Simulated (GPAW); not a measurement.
# Cl K ELNES/XANES of CdCl2 (R-3m) from DFT, part 2 of 3

Aim: the near-edge shape at the Cl K edge of CdCl2 (R-3m), and what the core hole does to it.

GPAW 26.7.0; X-ray absorption from dipole matrix elements to empty bands, plane-wave PAW LDA.

So far. Step 2 (Ground state of the crystal): The mesh shows a gap of 3.07 eV, so the hole is first treated in a charged cell, without the excited electron. Step 3 (Spectrum without a core hole, Cl atom 2): Main maxima below 24 eV (height): 1.6 eV (2.70), 6.4 eV (2.11), 11.4 eV (0.61) and 17.4 eV (1.22). A K edge sees empty p states on the absorber.

The database entry behind the starting cell has ideal inner coordinates that were not refined, so it need not match the best structure at ambient conditions.

## (5) Spectrum with FCH, Cl atom 2

The holes are 7.3 Å apart. In GPAW the data set carries the hole's charge, so charge=0 means a charged cell and charge=-1 a neutral one. The excited electron is left out and a uniform background balances the charge. After the field has converged, empty bands are computed with the density fixed and the dipole matrix elements are summed.

Input file xas.py:

```python
import numpy as np
from ase import Atoms
from ase.parallel import parprint, paropen
from gpaw import GPAW, PW, FermiDirac, Mixer, MixerDif, setup_paths
from gpaw.test import gen
setup_paths.insert(0, '.')
gen('Cl', name='fch1s', xcname='LDA', corehole=(1, 0, 1), write_xml=True)
from gpaw.mpi import world
world.barrier()

atoms = Atoms('Cd4Cl8',
    cell=[[3.85, -2.22279854, 5.82],
     [-3.85, -2.22279854, 5.82],
     [0, -4.44559707, -5.82]],
    scaled_positions=[[0, 0, 0],
     [0.5, 0.5, 0],
     [0, 0.5, 0.5],
     [0.5, 0, 0.5],
     [0.75, 0.75, 0.25],
     [0.25, 0.25, 0.25],
     [0.75, 0.25, 0.75],
     [0.25, 0.75, 0.75],
     [0.25, 0.25, 0.75],
     [0.75, 0.75, 0.75],
     [0.25, 0.75, 0.25],
     [0.75, 0.25, 0.25]],
    pbc=True)
atoms.calc = calc = GPAW(legacy_gpaw=True, mode=PW(430), xc='LDA', setups={4: 'fch1s'},
    kpts={'size': (3, 3, 3), 'gamma': True}, occupations=FermiDirac(0.02),
    charge=0, mixer=Mixer(0.1, 5, 50), maxiter=150,
    convergence={'density': 0.0001}, txt='scf.txt')
energy = atoms.get_potential_energy() + calc.get_reference_energy()
ef = calc.get_fermi_level()
out = dict(energy=energy, fermi=ef, forces=atoms.get_forces().tolist())
parprint(f'all-electron energy {energy:.4f} eV, Fermi level {ef:.4f} eV')
ev = np.array([[calc.get_eigenvalues(k, s) for k in range(len(calc.get_ibz_k_points()))] for s in range(calc.get_number_of_spins())])
out['homo'], out['lumo'], out['counts'] = ev[ev < ef].max(), ev[ev > ef].min(), sorted(set((ev < ef).sum((0, 2)).tolist()))
out['filled'] = (ev[:, 0] < ef).sum(1).tolist()

from ase.units import Ha
from gpaw.xas import dipole_matrix_elements
nb = int(calc.get_number_of_electrons() / 2) + 180
top, nb = nb, nb + 8 + nb // 12
nscf = calc.fixed_density(kpts={'size': (4, 4, 4), 'gamma': True}, nbands=nb,
    convergence={'bands': top, 'eigenstates': 1e-5}, maxiter=60, txt='nscf.txt')
cell = atoms.cell.array
ops = [cell.T @ U.T @ np.linalg.inv(cell.T) for U in nscf.wfs.kd.symmetry.op_scc]
filled = [52]  # bands filled in the ground state, by spin
E = np.arange(-6, 34, 0.1)
fwhm = np.interp(E, [4, 25], [0.9, 3.5])
Y, X, zero, highest = 0, 0, 1e9, 1e9
for spin in range(nscf.get_number_of_spins()):
    wfs = nscf.wfs
    A = dipole_matrix_elements(wfs.setups[4])
    eps = np.zeros((wfs.kd.nibzkpts, nb))
    d = np.zeros((3, A.shape[1], wfs.kd.nibzkpts, nb), complex)
    for kpt in wfs.kpt_u:
        if kpt.s == spin and 4 in kpt.P_ani:
            eps[kpt.k] = kpt.eps_n * Ha
            d[:, :, kpt.k] = (kpt.weight * wfs.nspins / 2) ** 0.5 * np.inner(A, kpt.P_ani[4])
    world.sum(eps)
    world.sum(d)
    T = np.einsum('amkn,bmkn->abkn', d, d.conj()).real
    T = sum(np.einsum('ai,ijkn,bj->abkn', R, T, R) for R in ops) / len(ops)
    empty = np.ones_like(eps, bool) & (np.arange(nb) >= filled[spin])
    zero, highest = min(zero, eps[empty].min()), min(highest, eps[:, top - 1].min())
    lines = [(eps, T, empty)] if spin == 0 else lines + [(eps, T, empty)]
for eps, T, empty in lines:
    f = np.einsum('aakn->akn', T).reshape(3, -1)
    x = eps.ravel() - zero
    w = np.interp(x, E, fwhm) / 2.35482
    g = np.exp(-0.5 * ((E[:, None] - x) / w) ** 2) / (w * (2 * np.pi) ** 0.5)
    Y = Y + (f * empty.ravel()) @ g.T
    X = X + (f * ~empty.ravel()) @ g.T
out.update(E=E.round(2).tolist(), xas=Y.tolist(), xes=X.tolist(), zero=zero, valid=highest - zero, nk=len(eps), nb=nb)
for i in range(0, len(E), 10):
    parprint(f'{E[i]:7.2f}', *(f'{v:10.3e}' for v in Y[:, i]))
import json
with paropen('out.json', 'w') as f:
    json.dump(out, f)
```

The run is started by

```
OMP_NUM_THREADS=1 mpirun -n 4 gpaw python xas.py
```

Numbers of over 12 decimals in the logs are rounded to 6 here.

The log of the run:

```text
Input parameters:
  convergence: {density: 0.0001}
  kpts: {gamma: True,
         size: (3, 3, 3)}
  maxiter: 150
  mixer: {backend: pulay,
          beta: 0.1,
          method: separate,
          nmaxold: 5,
          weight: 50}
  mode: {ecut: 430.0,
         name: pw}
  occupations: {fixmagmom: False,
                name: fermi-dirac,
                width: 0.02}
  setups: {4: fch1s}

Initialize ...

[... PAW data sets ...]

Reference energy: -705460.834702  # eV

Spin-paired calculation

[... convergence settings ...]
Symmetries present (total): 2
  [... symmetry matrices ...]

27 k-points: 3 x 3 x 3 Monkhorst-Pack grid
10 k-points in the irreducible part of the Brillouin zone
       k-points in crystal coordinates                weights
   0:     0.00000000    0.00000000    0.00000000          1/27
   1:     0.00000000    0.00000000    0.33333333          2/27
   2:     0.33333333   -0.33333333    0.00000000          2/27
   3:     0.33333333   -0.33333333    0.33333333          4/27
   4:     0.33333333    0.00000000   -0.33333333          4/27
   5:     0.33333333    0.00000000    0.00000000          4/27
   6:     0.33333333    0.00000000    0.33333333          4/27
   7:     0.33333333    0.33333333   -0.33333333          2/27
   8:     0.33333333    0.33333333    0.00000000          2/27
   9:     0.33333333    0.33333333    0.33333333          2/27

Wave functions: Plane wave expansion
  Cutoff energy: 430.000 eV
  Number of coefficients (min, max): 5995, 6064
  Pulay-stress correction: 0.000000 eV/Ang^3 (de/decut=0.000000)
  Using FFTW library
  Wavefunction extrapolation:
    Improved wavefunction reuse through dual PAW basis

Occupation numbers: Fermi-Dirac:
  width: 0.0200  # eV

Eigensolver
   Davidson(niter=2)

Densities:
  Coarse grid: 36*36*36 grid
  Fine grid: 72*72*72 grid
  Total Charge: 1.000000

Density mixing:
  Method: separate
  Backend: pulay
  Linear mixing parameter: 0.1
  old densities: 5
  Width of damping distribution: 1.1
  Damping of long wavelength oscillations: 50

[... Hamiltonian set-up ...]
Number of atoms: 12
Number of atomic orbitals: 68
Number of bands in calculation: 67
Number of valence electrons: 104
Bands to converge: occupied

... initialized

Initializing position-dependent things.

Density initialized from atomic densities
Creating initial wave functions:
  67 bands from LCAO basis set

             ClCd

         Cl        Cl

            Cl
               Cld

        Cld      ClCd

             Cl

Atomic positions and initial magnetic moments

Positions:
   0 Cd     0.000000    0.000000    0.000000    ( 0.0000,  0.0000,  0.0000)
   1 Cd     0.000000   -2.222799    5.820000    ( 0.0000,  0.0000,  0.0000)
   2 Cd    -1.925000   -3.334198    0.000000    ( 0.0000,  0.0000,  0.0000)
   3 Cd     1.925000   -3.334198    0.000000    ( 0.0000,  0.0000,  0.0000)
   4 Cl     0.000000   -4.445597    7.275000    ( 0.0000,  0.0000,  0.0000)
   5 Cl     0.000000   -2.222799    1.455000    ( 0.0000,  0.0000,  0.0000)
   6 Cl     1.925000   -5.556996    1.455000    ( 0.0000,  0.0000,  0.0000)
   7 Cl    -1.925000   -5.556996    1.455000    ( 0.0000,  0.0000,  0.0000)
   8 Cl     0.000000   -4.445597   -1.455000    ( 0.0000,  0.0000,  0.0000)
   9 Cl     0.000000   -6.668396    4.365000    ( 0.0000,  0.0000,  0.0000)
  10 Cl    -1.925000   -3.334198    4.365000    ( 0.0000,  0.0000,  0.0000)
  11 Cl     1.925000   -3.334198    4.365000    ( 0.0000,  0.0000,  0.0000)

Unit cell:
           periodic     x           y           z      points  spacing
  1. axis:    yes    3.850000   -2.222799    5.820000    36     0.1730
  2. axis:    yes   -3.850000   -2.222799    5.820000    36     0.1730
  3. axis:    yes    0.000000   -4.445597   -5.820000    36     0.1730

  Lengths:   7.323642   7.323642   7.323642
  Angles:  116.569953 116.569953  63.430047

Effective grid spacing dv^(1/3) = 0.1857

iter:   1   -55.276688
iter:   2   -53.997410   -1.45  -1.24
iter:   3   -51.964741   -1.15  -1.32
iter:   4   -51.886594   -2.35  -1.57
iter:   5   -51.865181   -2.06  -1.64
iter:   6   -51.758845   -2.67  -2.05
iter:   7   -51.752409   -3.08  -2.31
iter:   8   -51.747470c  -4.18  -2.85
iter:   9   -51.746124c  -4.38  -2.91
iter:  10   -51.745953c  -4.87  -3.14
iter:  11   -51.745949c  -6.04  -3.60
iter:  12   -51.745940c  -6.03  -3.69
iter:  13   -51.745938c  -6.34  -3.92
iter:  14   -51.745935c  -7.19  -4.10c
iter:  15   -51.745935c  -7.60c -4.31c

Converged after 15 iterations.

Dipole moment: (0.000000, 0.000000, 1.730941) |e|*Ang

Energy contributions relative to reference atoms: (reference = -705460.834702)

Kinetic:        +45.953201
Potential:      -57.935034
External:        +0.000000
XC:             -40.175179
Entropy (-ST):   -0.000000
Local:           +0.411077
SIC:             +0.000000
--------------------------
Free energy:    -51.745935
Extrapolated:   -51.745935

Showing only first 2 kpts
 Kpt  Band  Eigenvalues  Occupancy
  0    50      1.32246    2.00000
  0    51      1.34177    2.00000
  0    52      3.97374    0.00000
  0    53      5.06174    0.00000

  1    50      1.20102    2.00000
  1    51      1.33321    2.00000
  1    52      4.77291    0.00000
[...]
Fermi level: 2.56898

Gap: 2.632 eV
Transition (v -> c):
  (s=0, k=0, n=51, [0.00, 0.00, 0.00]) -> (s=0, k=0, n=52, [0.00, 0.00, 0.00])
No difference between direct/indirect transitions

Forces in eV/Ang:
  0 Cd    0.00000    0.00001    0.12354
  1 Cd    0.00000    1.42601   -0.91979
  2 Cd    1.23497   -0.71301   -0.91978
  3 Cd   -1.23497   -0.71301   -0.91978
  4 Cl    0.00000    0.00001    1.24345
  5 Cl    0.00000   -0.04984   -0.47988
  6 Cl   -0.04317    0.02492   -0.47989
  7 Cl    0.04317    0.02492   -0.47989
  8 Cl    0.00000   -0.00001    0.50285
  9 Cl    0.00000    0.32122    0.77287
 10 Cl    0.27819   -0.16061    0.77286
 11 Cl   -0.27819   -0.16061    0.77286
Scalar-relativistic atomic LDA calculation for Cl (Chlorine, Z=17)
Core hole in 1s state (1s occupation: 1.0)
450 radial gridpoints.
|------------------------------------------------|
|------------------------------------------------|
[... the atom generator's iteration count ...]

Energy contributions:
-------------------------
Kinetic:     +356.732518
XC:           -22.239746
Potential:   -690.338691
-------------------------
Total:       -355.845919

state      eigenvalue         ekin         rmax
-----------------------------------------------
1s^1.0 :  -107.726002   141.772241        0.059
2s^2.0 :   -10.972790    23.767707        0.349
2p^6.0 :    -8.968435    23.615349        0.282
3s^2.0 :    -1.303438     4.240034        1.185
3p^5.0 :    -0.820961     3.450540        1.257
-----------------------------------------------
(units: Bohr and Hartree)

Generating PAW setup
Kinetic energy of the core from tauc = 331.998599
Cutoffs:
rc(s)=1.500
rc(p)=1.500
rc(d)=1.500
rc(vbar)=1.350
rc(comp)=1.500
rc(nct)=1.500

Kinetic energy of the core states: 330.999752
Charge: 1.0
Core electrons: 9.0
Valence electrons: 7.0
Pseudo-core charge: 0.090694
Shape function alpha=4.444
Pseudo-electron charge 7.494753
state    eigenvalue         norm
--------------------------------
3s(2) :    -1.303438     1.198160
*s    :    -0.303438
3p(5) :    -0.820961     1.001548
*p    :     0.179039
*d    :     0.000000
--------------------------------

Diagonalizing with gridspacing h=0.050

state   all-electron     PAW
-------------------------------
3s:      -1.303438    -1.304343
3p:      -0.820961    -0.822054
*d:                   -0.151956
*f:                   -0.015229
-------------------------------
all-electron energy -705512.5806 eV, Fermi level 2.5690 eV
[...]
31.00  1.843e-06  1.843e-06  2.252e-06
  32.00  1.753e-06  1.753e-06  2.124e-06
  33.00  1.720e-06  1.720e-06  1.912e-06
```

Run time: 5.1 min. Hardware: 4 MPI ranks of Arm Neoverse V2, shared host; peak memory 0.55 GiB.

The Cl K spectrum, Cl atom 2, full core hole (charged cell) (energy from the lowest empty level; intensity scaled to a mean of 1 over the first 20 eV; polarised curves are means over the symmetry-equivalent atoms):

| E (eV) | isotropic | ε ⊥ c | ε ∥ c |
| --- | --- | --- | --- |
| -2.0 | 0.00 | 0.00 | 0.00 |
| -1.5 | 0.00 | 0.00 | 0.00 |
| -1.0 | 0.00 | 0.00 | 0.00 |
| -0.5 | 0.00 | 0.00 | 0.01 |
| 0.0 | 0.06 | 0.03 | 0.11 |
| 0.5 | 0.37 | 0.28 | 0.54 |
| 1.0 | 1.49 | 1.49 | 1.48 |
| 1.5 | 2.40 | 2.80 | 1.59 |
| 2.0 | 1.12 | 1.44 | 0.49 |
| 2.5 | 0.16 | 0.21 | 0.06 |
| 3.0 | 0.07 | 0.05 | 0.12 |
| 3.5 | 0.30 | 0.21 | 0.47 |
| 4.0 | 0.71 | 0.58 | 0.97 |
| 4.5 | 1.06 | 1.03 | 1.13 |
| 5.0 | 1.27 | 1.48 | 0.84 |
| 5.5 | 1.62 | 2.03 | 0.81 |
| 6.0 | 1.84 | 2.22 | 1.07 |
| 6.5 | 1.87 | 1.95 | 1.72 |
| 7.0 | 1.91 | 1.62 | 2.48 |
| 7.5 | 1.56 | 1.15 | 2.38 |
| 8.0 | 0.95 | 0.66 | 1.54 |
| 8.5 | 0.58 | 0.45 | 0.83 |
| 9.0 | 0.48 | 0.44 | 0.57 |
| 9.5 | 0.45 | 0.42 | 0.52 |
| 10.0 | 0.43 | 0.38 | 0.53 |
| 10.5 | 0.44 | 0.38 | 0.57 |
| 11.0 | 0.49 | 0.43 | 0.61 |
| 11.5 | 0.55 | 0.51 | 0.62 |
| 12.0 | 0.60 | 0.59 | 0.60 |
| 12.5 | 0.66 | 0.68 | 0.60 |
| 13.0 | 0.72 | 0.76 | 0.63 |
| 13.5 | 0.78 | 0.83 | 0.68 |
| 14.0 | 0.84 | 0.90 | 0.73 |
| 14.5 | 0.92 | 0.99 | 0.78 |
| 15.0 | 1.03 | 1.11 | 0.88 |
| 15.5 | 1.17 | 1.24 | 1.03 |
| 16.0 | 1.31 | 1.38 | 1.18 |
| 16.5 | 1.42 | 1.48 | 1.32 |
| 17.0 | 1.47 | 1.50 | 1.42 |
| 17.5 | 1.45 | 1.45 | 1.46 |
| 18.0 | 1.37 | 1.33 | 1.44 |
| 18.5 | 1.26 | 1.21 | 1.36 |
| 19.0 | 1.16 | 1.11 | 1.25 |
| 19.5 | 1.08 | 1.05 | 1.14 |
| 20.0 | 1.03 | 1.01 | 1.06 |
| 20.5 | 1.01 | 1.00 | 1.03 |
| 21.0 | 1.02 | 1.00 | 1.04 |
| 21.5 | 1.03 | 1.00 | 1.07 |
| 22.0 | 1.03 | 1.00 | 1.10 |
| 22.5 | 1.03 | 0.99 | 1.10 |
| 23.0 | 1.02 | 0.99 | 1.09 |
| 23.5 | 1.02 | 0.99 | 1.06 |
| 24.0 | 1.03 | 1.02 | 1.04 |
| 24.5 | 1.05 | 1.07 | 1.01 |
| 25.0 | 1.10 | 1.14 | 1.00 |
| 25.5 | 1.15 | 1.22 | 1.00 |
| 26.0 | 1.20 | 1.29 | 1.01 |
| 26.5 | 1.25 | 1.35 | 1.04 |
| 27.0 | 1.29 | 1.39 | 1.08 |
| 27.5 | 1.31 | 1.41 | 1.12 |
| 28.0 | 1.32 | 1.40 | 1.17 |
| 28.5 | 1.32 | 1.37 | 1.21 |
| 29.0 | 1.31 | 1.33 | 1.26 |
| 29.5 | 1.29 | 1.27 | 1.31 |
| 30.0 | 1.26 | 1.22 | 1.35 |
| 30.5 | 1.23 | 1.16 | 1.37 |
| 31.0 | 1.20 | 1.12 | 1.36 |
| 31.5 | 1.17 | 1.08 | 1.34 |
| 32.0 | 1.14 | 1.06 | 1.29 |

Main maxima below 24 eV (height): 1.5 eV (2.40), 6.9 eV (1.92) and 17.1 eV (1.48). 

The hole costs E(hole) − E(ground) = 2821.44 eV, and the lowest empty level of the hole cell on the spectrum's mesh lies at 3.97 eV, which puts the zero at 2825.42 eV. One term is added: -17.80 eV, since the hole is spin-paired here and a spin-polarised one costs that much less in the free atom (computed apart). The photon energy is then 2807.62 eV. The functional and the charged cell's background leave an error in such absolute values: in the free atom LDA prices this hole 9.7 eV below PBE (computed apart), and PBE is itself good to a few eV.

## (6) Excitation energy, Cl atom 2

With the excited electron kept in the cell the system stays neutral, and the energy difference is an excitation energy by itself. In a small cell that electron takes up a good share of the lowest empty band, or all of one, which shifts the value from the true onset.

Changed against the first core-hole run: core hole to XCH, with the smearing that suits a partly filled band.

Input file scf.py:

```python
import numpy as np
from ase import Atoms
from ase.parallel import parprint, paropen
from gpaw import GPAW, PW, FermiDirac, Mixer, MixerDif, setup_paths
from gpaw.test import gen
setup_paths.insert(0, '.')
gen('Cl', name='fch1s', xcname='LDA', corehole=(1, 0, 1), write_xml=True)
from gpaw.mpi import world
world.barrier()

atoms = Atoms('Cd4Cl8',
    cell=[[3.85, -2.22279854, 5.82],
     [-3.85, -2.22279854, 5.82],
     [0, -4.44559707, -5.82]],
    scaled_positions=[[0, 0, 0],
     [0.5, 0.5, 0],
     [0, 0.5, 0.5],
     [0.5, 0, 0.5],
     [0.75, 0.75, 0.25],
     [0.25, 0.25, 0.25],
     [0.75, 0.25, 0.75],
     [0.25, 0.75, 0.75],
     [0.25, 0.25, 0.75],
     [0.75, 0.75, 0.75],
     [0.25, 0.75, 0.25],
     [0.75, 0.25, 0.25]],
    pbc=True)
atoms.calc = calc = GPAW(legacy_gpaw=True, mode=PW(430), xc='LDA', setups={4: 'fch1s'},
    kpts={'size': (3, 3, 3), 'gamma': True}, occupations=FermiDirac(0.04),
    charge=-1, mixer=Mixer(0.1, 5, 50), maxiter=150,
    convergence={'density': 0.0001}, txt='scf.txt')
energy = atoms.get_potential_energy() + calc.get_reference_energy()
ef = calc.get_fermi_level()
out = dict(energy=energy, fermi=ef, forces=atoms.get_forces().tolist())
parprint(f'all-electron energy {energy:.4f} eV, Fermi level {ef:.4f} eV')
ev = np.array([[calc.get_eigenvalues(k, s) for k in range(len(calc.get_ibz_k_points()))] for s in range(calc.get_number_of_spins())])
out['homo'], out['lumo'], out['counts'] = ev[ev < ef].max(), ev[ev > ef].min(), sorted(set((ev < ef).sum((0, 2)).tolist()))
out['filled'] = (ev[:, 0] < ef).sum(1).tolist()
import json
with paropen('out.json', 'w') as f:
    json.dump(out, f)
```

The run is started by

```
OMP_NUM_THREADS=1 mpirun -n 4 gpaw python scf.py
```

The log of the run:

```text
Input parameters:
  charge: -1
  convergence: {density: 0.0001}
  kpts: {gamma: True,
         size: (3, 3, 3)}
  maxiter: 150
  mixer: {backend: pulay,
          beta: 0.1,
          method: separate,
          nmaxold: 5,
          weight: 50}
  mode: {ecut: 430.0,
         name: pw}
  occupations: {fixmagmom: False,
                name: fermi-dirac,
                width: 0.04}
  setups: {4: fch1s}

Initialize ...

[...]
3s(2) :    -1.303438     1.198160
*s    :    -0.303438
3p(5) :    -0.820961     1.001548
*p    :     0.179039
*d    :     0.000000
--------------------------------

Diagonalizing with gridspacing h=0.050

state   all-electron     PAW
-------------------------------
3s:      -1.303438    -1.304343
3p:      -0.820961    -0.822054
*d:                   -0.151956
*f:                   -0.015229
-------------------------------
all-electron energy -705507.7670 eV, Fermi level 5.0802 eV
[key lines of the parts left out:]
Converged after 14 iterations.
Dipole moment: (0.000000, -0.000001, 1.431541) |e|*Ang
Free energy:    -46.939873
Fermi level: 5.08025
```

Run time: 26 s. Hardware: 4 MPI ranks; peak memory 0.25 GiB; 1.7 min of CPU time.

The total-energy difference is 2826.26 eV. With the free-atom term of -17.80 eV for this edge, the photon energy is 2808.45 eV.

## (7) Reference energy of the supercell

The cutoff changes for the next run, so it gets a reference energy of its own.

scf.py: that of step 6 with these lines changed.

```diff
@@ -6,3 +6,3 @@
 setup_paths.insert(0, '.')
-gen('Cl', name='fch1s', xcname='LDA', corehole=(1, 0, 1), write_xml=True)
+gen('Cl', name='nch1s', xcname='LDA', corehole=(1, 0, 0), write_xml=True)
 from gpaw.mpi import world
@@ -27,5 +27,5 @@
     pbc=True)
-atoms.calc = calc = GPAW(legacy_gpaw=True, mode=PW(430), xc='LDA', setups={4: 'fch1s'},
-    kpts={'size': (3, 3, 3), 'gamma': True}, occupations=FermiDirac(0.04),
-    charge=-1, mixer=Mixer(0.1, 5, 50), maxiter=150,
+atoms.calc = calc = GPAW(legacy_gpaw=True, mode=PW(300), xc='LDA', setups={4: 'nch1s'},
+    kpts={'size': (3, 3, 3), 'gamma': True}, occupations=FermiDirac(0.02),
+    charge=0, mixer=Mixer(0.1, 5, 50), maxiter=150,
     convergence={'density': 0.0001}, txt='scf.txt')
```

The log of the run:

```text
Input parameters:
  convergence: {density: 0.0001}
  kpts: {gamma: True,
         size: (3, 3, 3)}
  maxiter: 150
  mixer: {backend: pulay,
          beta: 0.1,
          method: separate,
          nmaxold: 5,
          weight: 50}
  mode: {ecut: 300.0,
         name: pw}
  occupations: {fixmagmom: False,
                name: fermi-dirac,
                width: 0.02}
  setups: {4: nch1s}

Initialize ...

[...]
3s(2) :    -0.760282     1.143215
*s    :     0.239718
3p(5) :    -0.319739     1.008389
*p    :     0.680261
*d    :     0.000000
--------------------------------

Diagonalizing with gridspacing h=0.050

state   all-electron     PAW
-------------------------------
3s:      -0.760282    -0.760987
3p:      -0.319739    -0.320416
*d:                    0.046341
*f:                    0.076040
-------------------------------
all-electron energy -708332.2358 eV, Fermi level 2.5293 eV
[key lines of the parts left out:]
Converged after 21 iterations.
Dipole moment: (-0.000000, -0.000000, -0.000000) |e|*Ang
Free energy:    -35.332170
Fermi level: 2.52928
```

The job ended after 23 s (4 MPI ranks; peak memory 0.21 GiB).

Reference energy: -708332.236 eV with the cores included.

[end of part 2 of 3]

[Banner, clock and machine lines of the logs are left out without a mark of their own.]

[Logs are printed without paths, hosts, clocks, repeated set-up lines and the standing remarks that a program may print on its own settings, such as how far it seeks lower states.]

[Hosts, paths, dates, database ids (printed as entryN), source tags and the programs' standing remarks are cut or masked in the printed files.]

[Lists of maxima count a maximum above −3 eV only where it reaches 4 % of the highest in the window and stands out from its surroundings by 2 % of it (1.5 % where it reaches 55 %); shoulders and weaker maxima are passed over, and of the rest the first, up to two pre-edge ones and the few strongest are named.]
